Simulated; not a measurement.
A series of runs on InSe (layers cut from the bulk crystal).

The cell holds 4 atoms: 2 Se and 2 In. Cell: a = 4.028 Å, b = 4.028 Å, c = 34.000 Å, α = 90.0°, β = 90.0°, γ = 120.0°. It derives from InSe. Vacuum lies along c.

```xyz
4
Lattice="4.0283 0.0000 0.0000 -2.0142 3.4886 0.0000 0.0000 0.0000 34.0000" Properties=species:S:1:pos:R:3
Se    0.0000    2.3257   14.3084
In    2.0142    1.1629   15.6028
In    2.0142    1.1629   18.3972
Se    0.0000    2.3257   19.6916
```

The structure was relaxed with PBE-D3(BJ). The runs that relaxed it are not among those shown. PAW set soft_1, made with PBE.

G0W0 on PBE, 6×6×1 mesh, default PAW files, bands and screening cutoff raised together. Program: an electronic-structure code.

```
               run  1000 / bands  G0W0 gap (eV)
1455 bands, 120 eV        0.6873          2.820
  805 bands, 80 eV         1.242          2.831
  156 bands, 24 eV          6.41          2.834
```

**Question.** Fit the values against 1000 / bands by a straight line and predict the withheld run, 389 bands, 48 eV (1000 / bands = 2.571). How good is the prediction?

Least squares: the means are x = 2.78 and y = 2.828 eV; Σ(x − x̄)(y − ȳ) = 0.0349 and Σ(x − x̄)² = 19.92, so the slope is 0.001752.

G0W0: 2.824 +0.00175 x eV, with an r.m.s. residual of 0.004 eV. It predicts 2.828 eV; the run gave 2.818 eV, a miss of −0.010 eV, 61 % of the range of the series.

With all rows in place the slope between neighbours lies between -0.0101 and +0.02083, so the series is no line and its intercept is not to be trusted.

Limits: not at the basis limit; coarse mesh for a sheet; no spin-orbit coupling.

[Paths, hosts, dates, memory and timing lines, banners, echoed tables and standing remarks are left out of the program output.]

Wall times in the study that this comes from, which may hold more runs than are used here (G0W0, PBE, InSe, 4 atoms, k-mesh 6×6×1, cutoff 420 eV, contour deformation), all on 1 × NVIDIA H100 80GB HBM3 (shared by up to 6 runs) with 3 threads of AMD EPYC 7R13 (Zen 3), shared host:

| empty bands | screening cutoff | wall time |
| --- | --- | --- |
| 776 | 80 eV | 53 s |
| 360 | 48 eV | 44 s |
| 127 | 24 eV | 31 s |
| 1426 | 120 eV | 87 s |

[Logs are printed without paths, hosts, clocks, repeated set-up lines and the standing remarks that a program may print on its own settings, such as how far it seeks lower states.]

[Runs of the session that timed out or met a known fault of the program may be left out.]

[Cells called generated may have been cut or substituted from an entry of the Crystallography Open Database or the Materials Project.]

[Hosts, paths, dates, database ids (printed as entryN), source tags and the programs' standing remarks are cut or masked in the printed files.]
